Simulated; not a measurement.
Consider CsSnBr3, space group Pm-3m.

```xyz
5
Lattice="5.8390 0.0000 0.0000 0.0000 5.8390 0.0000 0.0000 0.0000 5.8390" Properties=species:S:1:pos:R:3 pbc="T T T"
Cs    0.0000    0.0000    0.0000
Sn    2.9195    2.9195    2.9195
Br    0.0000    2.9195    2.9195
Br    2.9195    2.9195    0.0000
Br    2.9195    0.0000    2.9195
```

Method: DFT, PBE, plane-wave PAW, default files, scalar-relativistic, independent-particle optical response without local fields. Run with response mesh 4×4×4, line width 0.1 eV, cutoff 420 eV, fixed occupations. Excitons and phonon-assisted transitions are missing, and so are local fields; PBE gaps are as a rule too small, which pulls the onset down and ε∞ up.

Q: Predict the Im ε against photon energy.

Light drives vertical transitions, so the absorption sets in only above the least direct gap, 0.50 eV, apart from the broadening. The most distinct maxima of the Im ε, any direction lie at 2.0, 4.3, 7.2, 9.7 and 14.2 eV, the highest at 2.05 eV. It passes 3 % of its top at 0.45 eV.

The Im ε, any direction has structure finer than the step of the table below, so its rows give means over 1 eV, whole bins alone (the curve runs from 0 to 25.8 eV). Peaks (eV: height): 2.0: 5.86, 4.3: 4.05, 7.2: 4.71, 9.7: 3.52, 13.6: 3.25, 14.2: 3.33.

The Im ε, any direction by photon energy; means over each step:

| photon energy (eV) | Im ε, any direction |
| --- | --- |
| 1 | 1.90 |
| 2 | 4.70 |
| 3 | 4.69 |
| 4 | 3.33 |
| 5 | 2.49 |
| 6 | 2.07 |
| 7 | 3.44 |
| 8 | 2.68 |
| 9 | 2.16 |
| 10 | 2.81 |
| 11 | 1.84 |
| 12 | 1.43 |
| 13 | 2.06 |
| 14 | 2.69 |
| 15 | 1.14 |
| 16 | 0.944 |
| 17 | 0.704 |
| 18 | 0.502 |
| 19 | 0.443 |
| 20 | 0.361 |
| 21 | 0.310 |
| 22 | 0.244 |
| 23 | 0.226 |
| 24 | 0.214 |
| 25 | 0.182 |

Run time: 34 s on 2 threads of Arm Neoverse V2, shared host (SCF and optical response, PBE, CsSnBr3, 5 atoms, k-mesh 4×4×4, cutoff 420 eV, dense mesh 4×4×4).

[Logs are printed without paths, hosts, clocks, repeated set-up lines and the standing remarks that a program may print on its own settings, such as how far it seeks lower states.]

[Hosts, paths, dates, database ids (printed as entryN), source tags and the programs' standing remarks are cut or masked in the printed files.]
